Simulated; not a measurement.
# Si_Ga (0) in a 54-atom cell of GaP (F-43m)

Aim: the structure, spin and electronic states of Si_Ga in GaP (F-43m) with charge 0. The model is a cell of 54 host atoms with 1 Ga taken out and 1 Si put in.

Calculated with an electronic-structure code; plane-wave PAW DFT, r2SCAN and HSE06; relaxation and single points of a defect supercell.

Report form: the programs' logs are mostly left out.

## 1. The starting structure

The cell holds 54 atoms: 26 Ga, 27 P and 1 Si. Cell: a = 11.565 Å, b = 11.565 Å, c = 11.565 Å, α = 60.0°, β = 60.0°, γ = 60.0°. It derives from GaP (space group F-43m). Nearest the centre at fractional (0.667, 0.333, 0.667): Si47 at 0.00 Å, P24 at 2.36 Å, P40 at 2.36 Å, P28 at 2.36 Å, P22 at 2.36 Å, Ga41 at 3.85 Å, Ga11 at 3.85 Å, Ga5 at 3.85 Å.

As a file:

```xyz
54
Lattice="0.0000 8.1774 8.1774 8.1774 0.0000 8.1774 8.1774 8.1774 0.0000" Properties=species:S:1:pos:R:3 pbc="T T T"
Ga    0.0000    0.0000    0.0000
P     4.0887    4.0887    4.0887
Ga    2.7258    2.7258    0.0000
P     6.8145    6.8145    4.0887
Ga    5.4517    5.4517    0.0000
P     9.5404    9.5404    4.0887
Ga    2.7258    0.0000    2.7258
P     6.8145    4.0887    6.8145
Ga    5.4516    2.7258    2.7258
P     9.5403    6.8145    6.8145
Ga    8.1774    5.4517    2.7258
P    12.2662    9.5404    6.8145
Ga    5.4517    0.0000    5.4517
P     9.5404    4.0887    9.5404
Ga    8.1774    2.7258    5.4517
P    12.2662    6.8145    9.5404
Ga   10.9033    5.4517    5.4517
P    14.9920    9.5404    9.5404
Ga    0.0000    2.7258    2.7258
P     4.0887    6.8145    6.8145
Ga    2.7258    5.4516    2.7258
P     6.8145    9.5403    6.8145
Ga    5.4517    8.1774    2.7258
P     9.5404   12.2662    6.8145
Ga    2.7258    2.7258    5.4516
P     6.8145    6.8145    9.5403
Ga    5.4516    5.4516    5.4516
P     9.5403    9.5403    9.5403
Ga    8.1774    8.1774    5.4516
P    12.2662   12.2662    9.5403
Ga    5.4517    2.7258    8.1774
P     9.5404    6.8145   12.2662
Ga    8.1774    5.4516    8.1774
P    12.2662    9.5403   12.2662
Ga   10.9033    8.1774    8.1774
P    14.9920   12.2662   12.2662
Ga    0.0000    5.4517    5.4517
P     4.0887    9.5404    9.5404
Ga    2.7258    8.1774    5.4517
P     6.8145   12.2662    9.5404
Ga    5.4517   10.9033    5.4517
P     9.5404   14.9920    9.5404
Ga    2.7258    5.4517    8.1774
P     6.8145    9.5404   12.2662
Ga    5.4516    8.1774    8.1774
P     9.5403   12.2662   12.2662
Si    8.1774   10.9033    8.1774
P    12.2662   14.9920   12.2662
Ga    5.4517    5.4517   10.9033
P     9.5404    9.5404   14.9920
Ga    8.1774    8.1774   10.9033
P    12.2662   12.2662   14.9920
Ga   10.9033   10.9033   10.9033
P    14.9920   14.9920   14.9920
```

Known beforehand: the electronic dielectric constant, 10.68, and the static one, 12.72, computed on the host (DFPT, PBEsol).

The cell's shortest repeat is 11.6 Å.

Spin is on, and the cell's moment is fixed at 1 μB.

## 2. Relaxing the atoms, r2SCAN

Random displacements of about 0.05 Å break the site symmetry at the start, so that the relaxation can reach a distorted minimum if there is one. Forces are taken on a 2×2×2 shifted mesh. The electron count is odd, so at least one spin is unpaired; this run locks the moment at 1 μB.

q0_M1.relax/input.yaml

```yaml
crystal:
  lattice:
    - [0.0, 2.7258125, 2.7258125]
    - [2.7258125, 0.0, 2.7258125]
    - [2.7258125, 2.7258125, 0.0]
  atoms:
    - { symbol: Ga, position: [0.0, 0.0, 0.0] }
    - { symbol: P, position: [0.75, 0.75, 0.75] }
  supercell: [3, 3, 3]
  defects: [{ substitution: { at: 46, symbol: Si } }]
basis:
  ecutwfc: 500
  xc_grid: 2
hamiltonian:
  xc: r2scan
  pseudopotentials: { kind: paw, paw: { folder: soft_1 } }
kpoints:
  mp_grid: { grid: [2, 2, 2], shift: [0.5, 0.5, 0.5] }
magnetization:
  spin_polarized: true
  initial_magnetization: 1
  spin_locking: { lock_magnetization: hard }
scf:
  occupations: { method: fixed }
  max_iter: 80
output:
  forces: true
  charged_corrections:
    epsilon: 10.68
    static_epsilon: 12.72
    defect_position: [0.666667, 0.333333, 0.666667]
relax:
  f_tol: 0.02
  max_steps: 60
  random_displacement: { amplitude: 0.05, seed: 1366 }
checkpoint:
  write: "../q0_M1.relax.run"
  compress: false
  write_wavefunctions: true
  write_every: 100000
```

Launch:

```bash
$ dft run input.yaml --threads 32 --pin off --max-ram 84787MiB --backend cuda --events-out ev --progress --plain --runs-dir out --max-vram 78GiB
```

Elapsed: 24 s, on 1 × NVIDIA GB200 with 32 threads of Arm Neoverse V2, shared host; peak memory 5 GiB.

Step by step:

```
step  energy less that of the first step (eV)  largest force component (eV/Å)
   1                                   0.0000                          1.0691
   2                                  -0.7552                          0.4588
   3                                  -0.8496                          0.0755
   4                                  -0.8511                          0.1437
   5                                  -0.8544                          0.0120
   6                                  -0.8544                          0.0121
```

The atoms that moved most (Å, from the sites as typed, ahead of the random displacement, the mean shift of all atoms taken out):

```
atom      dx      dy      dz  length
 P22   0.053   0.052   0.053   0.092
 P28  -0.039   0.021  -0.040   0.060
 P40   0.021  -0.039  -0.040   0.060
 P24  -0.039  -0.039   0.021   0.059
Si47   0.024   0.024   0.024   0.042
Ga45   0.006   0.006   0.029   0.030
Ga29   0.029   0.005   0.006   0.030
Ga41   0.006   0.028   0.006   0.030
```

The largest force component ends at 0.0121 eV/Å, within the tolerance of 0.02 eV/Å. The energy fell by 0.85 eV, counted from the randomly displaced start.

Neighbours of Si47 at the end:

```
atom  distance (Å)
 P28         2.289
 P40         2.290
 P24         2.290
 P22         2.311
Ga11         3.818
Ga43         3.819
Ga53         3.820
Ga37         3.860
 Ga9         3.861
Ga51         3.861
Ga25         3.862
 Ga5         3.862
Ga35         3.862
Ga45         3.881
Ga41         3.881
Ga29         3.881
```

## 3. Levels and charges at this geometry

This run also reports how far each state near the gap is spread, and the spin density at the nuclei.

q0_M1.semi/input.yaml

```yaml
crystal:
  checkpoint: "../q0_M1.relax.run"
  host: checkpoint
basis:
  ecutwfc: 500
  xc_grid: 2
hamiltonian:
  xc: r2scan
  pseudopotentials: { kind: paw, paw: { folder: soft_1 } }
kpoints:
  mp_grid: { grid: [2, 2, 2], shift: [0.5, 0.5, 0.5] }
magnetization:
  spin_polarized: true
  initial_magnetization: 1
  spin_locking: { lock_magnetization: hard }
scf:
  occupations: { method: fixed }
  max_iter: 80
output:
  forces: true
  charged_corrections:
    epsilon: 10.68
    static_epsilon: 12.72
    defect_position: [0.666667, 0.333333, 0.666667]
  eigenvalues: true
  eigenstates: { localisation: true }
  efg: {}
checkpoint:
  read: "../q0_M1.relax.run"
  write: "../q0_M1.semi.run"
  compress: false
  write_wavefunctions: false
  write_every: 100000
```

It took 7.9 s on 1 × NVIDIA GB200 with 32 threads; peak memory 3.3 GiB.

From eigenstates.tsv, first k-point; energies on the run's zero. The participation number counts the atoms that a state is spread over, of 54; bands count from 0.

```
spin  band  energy (eV)  occupation  participation  largest share on  share
down   232        5.884        1.00           39.9               P38   0.04
down   233        5.946        1.00           44.2               P14   0.03
down   234        6.115        1.00           43.7               P32   0.03
down   235        6.115        1.00           43.7               P16   0.04
down   236        6.679        1.00           41.6               P50   0.03
down   237        6.679        1.00           41.6               P18   0.03
down   238        8.764        0.00           26.9              Si47   0.11
down   239        8.876        0.00           40.2              Si47   0.07
down   240        8.876        0.00           40.2              Si47   0.07
down   241        8.962        0.00           51.7              Si47   0.04
down   242        9.108        0.00           38.1              Si47   0.08
  up   233        5.931        1.00           43.8               P14   0.04
  up   234        6.106        1.00           43.8               P32   0.03
  up   235        6.107        1.00           43.8               P16   0.04
  up   236        6.671        1.00           41.5               P50   0.03
  up   237        6.671        1.00           41.5               P18   0.03
  up   238        8.560        1.00           18.7              Si47   0.14
  up   239        8.810        0.00           34.1              Si47   0.08
  up   240        8.811        0.00           34.2              Si47   0.08
  up   241        8.938        0.00           51.4              Si47   0.04
  up   242        9.053        0.00           42.5              Si47   0.06
  up   243        9.146        0.00           40.8               P24   0.05
```

Under r2SCAN at the first k-point of a 2×2×2 shifted mesh, the highest filled state is spin up, spread over 19 of 54 atoms, and the lowest empty one, 0.20 eV above it, is spin down, spread over 27 of 54 atoms.

The largest moments in the atoms' spheres: Si47 0.05, P40 0.02, P24 0.02, P28 0.02, Ga35 0.01, Ga5 0.01 μB.

Isotropic hyperfine couplings from the contact spin densities (Fermi contact term with core polarisation, no dipolar part), the largest:

```
atom  isotope  distance from the centre (Å)  contact spin density (e/Å³)  A (MHz)
 P40      31P                          2.30                        0.882    236.6
 P28      31P                          2.29                        0.881    236.3
 P24      31P                          2.31                        0.878    235.8
Si47     29Si                          0.04                         1.70   -223.4
Ga35     69Ga                          3.86                         1.18    188.0
Ga51     69Ga                          3.85                         1.17    187.3
 Ga5     69Ga                          3.87                         1.17    187.1
 Ga9     69Ga                          3.86                         1.17    186.6
Ga25     69Ga                          3.86                         1.17    186.5
Ga37     69Ga                          3.87                         1.17    185.8
```

## 4. Levels and charges at this geometry, HSE06

Exact exchange opens the gap and lessens the self-interaction that spreads bound carriers; this run is a single point, since a relaxation would cost many times more. This run also reports how far each state near the gap is spread, and the spin density at the nuclei.

q0_M1.hybm/input.yaml, as its differences from q0_M1.semi/input.yaml of step 3:

```diff
@@ -4,6 +4,6 @@
 basis:
-  ecutwfc: 500
+  ecutwfc: 420
   xc_grid: 2
 hamiltonian:
-  xc: r2scan
+  xc: hse06
   pseudopotentials: { kind: paw, paw: { folder: soft_1 } }
@@ -28,4 +28,3 @@
 checkpoint:
-  read: "../q0_M1.relax.run"
-  write: "../q0_M1.semi.run"
+  write: "../q0_M1.hybm.run"
   compress: false
```

It took 55 s on 1 × NVIDIA GB200 with 32 threads; peak memory 5.2 GiB.

Under HSE06 at a 2×2×2 shifted mesh the largest force component on this structure is 0.05 eV/Å.

Under HSE06 at the first k-point of a 2×2×2 shifted mesh, the highest filled state is spin up, spread over 18 of 54 atoms, and the lowest empty one, 0.30 eV above it, is spin down, spread over 26 of 54 atoms.

The largest moments in the atoms' spheres: Si47 0.05, P40 0.02, P24 0.02, P28 0.02, Ga35 0.01, Ga5 0.01 μB.

Isotropic hyperfine couplings from the contact spin densities (Fermi contact term with core polarisation, no dipolar part), the largest:

```
atom  isotope  distance from the centre (Å)  contact spin density (e/Å³)  A (MHz)
 P40      31P                          2.30                        0.906    243.1
 P28      31P                          2.29                        0.905    242.9
 P24      31P                          2.31                        0.902    242.2
Si47     29Si                          0.04                         1.76   -232.4
Ga35     69Ga                          3.86                         1.04    166.1
```

From the caveats of place-levels on the HSE06 run of this state at a 2×2×2 shifted mesh, each cut to its opening words:

- charge 0 (1 μB): its alignment with the host at atomic sites is doubtful: the mean over the far sites moves by -0.0531 eV from their farther parts to their nearer, more than [...]
- charge 0 (1 μB): flagged: stability check not made

## 5. Summary of results

```yaml
charge: 0
total_moment: 1.00 μB, locked in the input
energy_gained_in_the_first_finished_relaxation_of_this_state_as_set_up: 0.85 eV, from the randomly displaced start
largest_displacement_from_the_ideal_sites_r2scan: 0.09 Å
neighbours_of_si47_r2scan: P 2.29, P 2.29, P 2.29, P 2.31, Ga 3.82, Ga 3.82, Ga 3.82, Ga 3.86, Ga 3.86, Ga 3.86, Ga 3.86, Ga 3.86, Ga 3.86 Å
move_of_si47_off_its_site: 0.04 Å
highest_filled_state_at_the_first_k_point_r2scan_2x2x2_shifted_mesh: spin up, spread over 19 of 54 atoms
lowest_empty_state_at_the_first_k_point_r2scan_2x2x2_shifted_mesh: 0.20 eV above it, spin down, spread over 27 of 54 atoms
largest_moment_in_an_atom_s_sphere_r2scan_2x2x2_shifted_mesh: 0.05 μB on Si47, 0.0 Å from the centre
highest_filled_state_at_the_first_k_point_hse06_2x2x2_shifted_mesh: spin up, spread over 18 of 54 atoms
lowest_empty_state_at_the_first_k_point_hse06_2x2x2_shifted_mesh: 0.30 eV above it, spin down, spread over 26 of 54 atoms
largest_moment_in_an_atom_s_sphere_hse06_2x2x2_shifted_mesh: 0.05 μB on Si47, 0.0 Å from the centre
```

In words: At charge 0 the cell relaxes by 0.85 eV from its start (a figure that depends in part on that start) in its first finished relaxation; after the last one (r2SCAN) atoms stand up to 0.09 Å from the ideal sites; at the first k-point (r2SCAN, 2×2×2 shifted mesh) the highest filled state is spread over 19 of 54 atoms and the lowest empty one lies 0.20 eV above it. place-levels (HSE06) holds charge 0 at 1 μB, and puts (+1/0) at 2.10 eV and (0/−1) at 2.36 eV (with band filling) above the valence top, with a gap of 2.29 eV. The energy fell by 0.854 eV from the randomly displaced start; against the sites as typed, P22 ends farthest off, by 0.09 Å, once the mean shift is taken out. Under r2SCAN the spin or a carrier reads as spread out; as far as it is, those hyperfine couplings shrink as the cell grows and aren't those of a centre alone. Under HSE06 the spin or a carrier reads as spread out; as far as it is, those hyperfine couplings shrink as the cell grows and aren't those of a centre alone. Keep in mind (r2SCAN results): r2SCAN makes the gap too small and tends to spread out bound carriers.

[Logs are printed without paths, hosts, clocks, repeated set-up lines and the standing remarks that a program may print on its own settings, such as how far it seeks lower states.]

[Hosts, paths, dates, database ids (printed as entryN), source tags and the programs' standing remarks are cut or masked in the printed files.]

[A defect's name tells the site on which it was built; relaxed atoms can leave that site.]

[For some hosts the program warned that the k-mesh of the response run may be too coarse for force constants and the static dielectric constant; such warnings are not shown here.]
